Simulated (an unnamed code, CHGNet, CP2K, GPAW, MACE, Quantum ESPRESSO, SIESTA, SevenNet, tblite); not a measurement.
# Pnnm (COD entry) AlH3, size series (24 atoms): other programs against plane waves

Aim: forces, pressure and gap of Pnnm (COD entry) AlH3, size series (24 atoms) at one geometry, from other programs and methods, against plane-wave PBE.

Results are calculated, not measured.

## 1. The structure

The cell holds 24 atoms (6 Al and 18 H), with edges of 5.38, 7.36 and 5.78 Å. Recipe: Pnnm (COD entry) AlH3 (cell 5.381, 7.356, 5.775, 90, 90, 90), 1 x 1 x 1 conventional cells; ideal positions. Then every atom was moved at random, 0.05 Å r.m.s. a Cartesian component (hydrogen 0.6 of that). The density is 1.31 g/cm³.

## 2. The reference input

Quantum ESPRESSO 7.5: Kohn-Sham DFT, PBE, SSSP efficiency 1.3.0 pseudopotentials, plane waves. Its input, pw.in:

```
&control
  calculation = 'scf'
  pseudo_dir = './pseudo'
  outdir = './tmp'
  disk_io = 'none'
  tprnfor = .true.
  tstress = .true.
/
&system
  ibrav = 0
  nat = 24
  ntyp = 2
  ecutwfc = 45
  ecutrho = 360
  nosym = .true.
  occupations = 'smearing'
  smearing = 'fd'
  degauss = 0.003675
/
&electrons
  conv_thr = 1.2e-07
  electron_maxstep = 100
  mixing_beta = 0.4
  mixing_mode = 'plain'
  diagonalization = 'david'
/
ATOMIC_SPECIES
Al 26.982 Al.upf
H 1.008 H.upf
CELL_PARAMETERS angstrom
5.38060 0.00000 0.00000
0.00000 7.35550 0.00000
0.00000 0.00000 5.77510
ATOMIC_POSITIONS crystal
Al 0.00569 0.99489 0.50800
Al 0.50171 0.50667 0.01047
Al 0.79400 0.09167 0.99180
Al 0.19264 0.90584 0.98875
[... 18 atom lines left out ...]
H 0.87890 0.76949 0.50449
H 0.12122 0.22797 0.50049
K_POINTS gamma
```

```console
$ OMP_NUM_THREADS=1 pw.x -in pw.in > output.txt
```

The job ended after 18 s (1 thread of Arm Neoverse V2, shared host; peak memory 0.37 GiB).

It converged with an r.m.s. force component of 0.70 eV/Å and a pressure of 0.18 GPa.

Its highest filled and lowest empty levels lie 3.67 eV apart on its k-points.

## 3. What was run beside it

- CHGNet: machine-learned potential, published weights.
- CP2K 2026.2: Gaussian basis with GTH pseudopotentials and a plane-wave density; labels give functional, basis (MOLOPT sets; SR short-range, UZH the newer set with its own potentials), grid cutoff/relative cutoff and solver (OT: orbital transformation; TRS4, TC2, SIGN: linear-scaling purification with its sparsity filter), or its built-in tight binding.
- GPAW 26.7.0: PAW with atomic orbitals (LCAO), plane waves or a real-space grid of spacing h.
- MACE: machine-learned potential, published weights.
- Quantum ESPRESSO 7.5: plane waves; labels (QE) give functional, pseudopotential set and cutoffs of waves/density.
- SIESTA 5.4.2: numerical atomic orbitals, whose automatically made sets are far from complete, with PseudoDojo norm-conserving potentials that we converted to its format (checked against plane waves on the same files for H, C, O, Si, Ge and Ca alone); labels give functional, basis size, energy shift and mesh cutoff.
- SevenNet: machine-learned potential, published weights.
- tblite 0.8.0: extended tight binding, driven from Python.

All use the same cell and atoms, and the electronic-structure runs the same k-mesh.

## 4. All runs compared

Differences are against the reference: forces as r.m.s. over components, share as that over the reference's r.m.s. force, slope as the fitted ratio of a run's forces to the reference's.

```
                                                                      run  Δ force, r.m.s. (meV/Å)  share (%)  slope  Δ pressure (GPa)  Δ gap (eV)  cores  CPU time  memory (GiB)
                                                                reference                        -          -      -                 -           -      1      18 s          0.37
                                                   CHGNet 0.3.0 potential                      310       44.2  0.614             0.422           -      1         -             -
                    CP2K BLYP, DZVP-MOLOPT-SR, 450/50 Ry, diagonalisation                      138       19.8  1.069             -1.63       0.173      1         -             -
                                           CP2K GFN1-xTB, diagonalisation                      284       40.6  0.965              2.45           -      1         -             -
                        CP2K PBE+D4, DZVP-UZH, 450/50 Ry, diagonalisation                     15.7       2.24  1.000             -1.87      0.0186      2         -             -
CP2K PBE, DZVP-MOLOPT-SR, 450/50 Ry, TC2 filter 1e-03, SCF 1e-04 (coarse)                     43.5       6.22  1.014             -1.30           -      1         -             -
         CP2K PBE, DZVP-MOLOPT-SR, 450/50 Ry, TC2 filter 1e-06, SCF 1e-06                     40.9       5.84  1.023             -1.23           -      1         -             -
         CP2K PBE, DZVP-MOLOPT-SR, 450/50 Ry, TC2 filter 1e-07, SCF 1e-07                     40.4       5.78  1.023             -1.23           -      1         -             -
                     CP2K PBE, DZVP-MOLOPT-SR, 450/50 Ry, diagonalisation                     40.3       5.76  1.023             -1.23     -0.0572      1         -             -
                  CP2K PBE, DZVP-UZH, 225/50 Ry, diagonalisation (coarse)                     20.1       2.87  1.000            -0.443      0.0186      1         -             -
                  CP2K PBE, DZVP-UZH, 315/50 Ry, diagonalisation (coarse)                     18.8       2.69  1.000            -0.442      0.0186      1         -             -
                  CP2K PBE, DZVP-UZH, 450/30 Ry, diagonalisation (coarse)                     18.8       2.69  1.000            -0.442      0.0186      2         -             -
                                   CP2K PBE, DZVP-UZH, 450/50 Ry, OT DIIS                     18.8       2.69  1.000            -0.442      0.0186      2         -             -
                           CP2K PBE, DZVP-UZH, 450/50 Ry, diagonalisation                     18.8       2.69  1.000            -0.442      0.0186      2         -             -
             CP2K PBE, SZV-MOLOPT-SR, 450/50 Ry, diagonalisation (coarse)                      388       55.4  1.417              2.02      -0.669      1         -             -
                          CP2K PBE, TZV2P-UZH, 450/50 Ry, diagonalisation                     19.4       2.77  0.982            -0.160       0.015      2         -             -
        CP2K PBEsol, PBE potentials, DZVP-UZH, 450/50 Ry, diagonalisation                     40.8       5.84  0.988            -0.346      -0.114      2         -             -
                                              GPAW PBE, LCAO dzp, h 0.2 Å                     44.2       6.31  0.987                 -     -0.0696      1         -             -
                        GPAW PBE, LCAO dzp, h 0.2 Å, other mixer settings                     43.8       6.26  0.988                 -     -0.0696      1         -             -
                                 GPAW PBE, LCAO sz(dzp), h 0.2 Å (coarse)                      772        110  1.696                 -      -0.629      1         -             -
                                             GPAW PBE, plane waves 450 eV                     11.1       1.59  1.005            -0.183     -0.0085      1         -             -
                                             GPAW RPBE, LCAO dzp, h 0.2 Å                     40.9       5.85  1.009                 -      0.0836      1         -             -
                                             MACE MP-0b3 medium potential                      234       33.5  0.798             0.140           -      1         -             -
                          QE PBE+D3(BJ), sssp-1.3.0-efficiency, 45/360 Ry                     3.71       0.53  1.002             -1.73           0      1      18 s          0.38
                           QE PBE, sssp-1.3.0-efficiency, 45/360 Ry, paro                    0.085      0.012  1.000            3.0e-4     -1.0e-4      1      17 s          0.37
                              SIESTA LDA, DZP, shift 0.01 Ry, mesh 300 Ry                     69.2       9.89  0.984            -0.597       -0.36      1         -             -
                      SIESTA PBE, DZ, shift 0.01 Ry, mesh 300 Ry (coarse)                      172       24.5  1.181              2.94      -0.278      1         -             -
                             SIESTA PBE, DZP, shift 0.002 Ry, mesh 300 Ry                     62.8       8.97  1.035              1.85     -0.0509      1         -             -
                              SIESTA PBE, DZP, shift 0.01 Ry, mesh 300 Ry                     56.4       8.05  1.038              1.60     -0.0388      1         -             -
                     SIESTA PBE, SZP, shift 0.01 Ry, mesh 300 Ry (coarse)                      268       38.3  1.125              3.46      -0.169      1         -             -
                                                     SevenNet 0 potential                      237       33.8  0.785             0.123           -      1         -             -
                                                          tblite GFN2-xTB                      470       67.2  0.908              4.71           -      1         -             -
```

Rows marked coarse were listed beforehand as settings not expected to be converged; some can still land near the reference.

Left out of this page: tblite IPEA1-xTB (killed or ended with an error).

CPU time is summed over cores on shared hosts, so it is rough.

## 5. What came out

Forces lie from 0.012 % (QE PBE, sssp-1.3.0-efficiency, 45/360 Ry, paro) to 110 % (GPAW PBE, LCAO sz(dzp), h 0.2 Å, coarse) of the reference's r.m.s. force of 0.70 eV/Å away from it. Other PBE runs on plane waves or a grid: GPAW PBE, plane waves 450 eV 1.6 % and QE PBE, sssp-1.3.0-efficiency, 45/360 Ry, paro 0.012 % of the r.m.s. force; the reference has errors of its own, so differences under a few per cent don't tell which side is nearer the exact PBE result. With the reference's own potentials and cutoffs, another solver or threshold moves forces by 0.012 % (QE PBE, sssp-1.3.0-efficiency, 45/360 Ry, paro). The PBE runs in local orbitals, coarse settings apart, differ by 2.7 % (CP2K PBE, DZVP-UZH, 450/50 Ry, OT DIIS) to 9.0 % (SIESTA PBE, DZP, shift 0.002 Ry, mesh 300 Ry); basis, grid and potentials can all enter.

Tight binding differs by 41 % (CP2K GFN1-xTB, diagonalisation) to 67 % (tblite GFN2-xTB); it is another model, with fitted parameters of its own, and the xTB methods hold dispersion. Machine-learned potentials differ by 33 % (MACE MP-0b3 medium potential) to 44 % (CHGNet 0.3.0 potential); they were trained on other programs' data. Among those trained on PBE data the slope goes as low as 0.61, which softening far from their training structures can give, though the reference's k-sampling is untested too. In the reference's own program, potentials and cutoffs, a change of model alone moves forces by 0.53 % (QE PBE+D3(BJ), sssp-1.3.0-efficiency, 45/360 Ry). Other rows with another functional or a dispersion term differ by 2.2 % (CP2K PBE+D4, DZVP-UZH, 450/50 Ry, diagonalisation) to 20 % (CP2K BLYP, DZVP-MOLOPT-SR, 450/50 Ry, diagonalisation), which mixes the change of model with differences of basis and potentials, some of them made for another functional. Runs with settings chosen to be coarse differ by 2.7 % (CP2K PBE, DZVP-UZH, 315/50 Ry, diagonalisation) to 110 % (GPAW PBE, LCAO sz(dzp), h 0.2 Å), their programs' other errors included. CP2K PBE, SZV-MOLOPT-SR, 450/50 Ry, diagonalisation stiffens the forces by a factor of 1.42 while following their directions (correlation 0.968); the slopes of the 15 CP2K runs lie between 0.96 and 1.42. From CP2K PBE, DZVP-UZH, 225/50 Ry, diagonalisation to the finer CP2K PBE, DZVP-UZH, 450/50 Ry, diagonalisation the share goes from 2.87 to 2.69 %, so the grid isn't what parts these runs from the reference. Pressures at PBE, coarse settings apart, lie -1.23 to +1.85 GPa from the reference's. Gaps at PBE, coarse settings apart, lie -0.07 to +0.02 eV from the reference's, on k-points that hold the band edges only if these fold onto them.

Caveats: Periodic xTB results under one method name differ between programs and library versions. The reference's pressure holds the uncorrected Pulay stress of its 45 Ry basis, so small pressure differences may be the reference's own error. Machine-learned potentials mimic data converged in k, so the reference's own k-point error enters their differences. The cell is under 6 Å thick along two periodic directions, so every atom has periodic images of itself close by, which move with it. The reference's stress is far from hydrostatic: its diagonal is 4.1, 3.1, -6.6 GPa, compression counted positive. The electronic-structure runs sample only Γ, in a cell whose shortest periodic width is 5 Å. The reference's 45/360 Ry lie under the cutoffs that SSSP recommends for H (60/480 Ry). Where levels are smeared, the DFT runs use Fermi–Dirac occupations at 580 K (0.05 eV), and energies are free energies. The atoms were displaced at random, and shares hang on the size of the forces that this gives. The reference's cutoffs and mesh weren't converged further here.

[Logs are printed without paths, hosts, clocks, repeated set-up lines and the standing remarks that a program may print on its own settings, such as how far it seeks lower states.]

[Hosts, paths, dates, database ids (printed as entryN), source tags and the programs' standing remarks are cut or masked in the printed files.]

[Cells were taken only where this reference lay near another plane-wave run.]
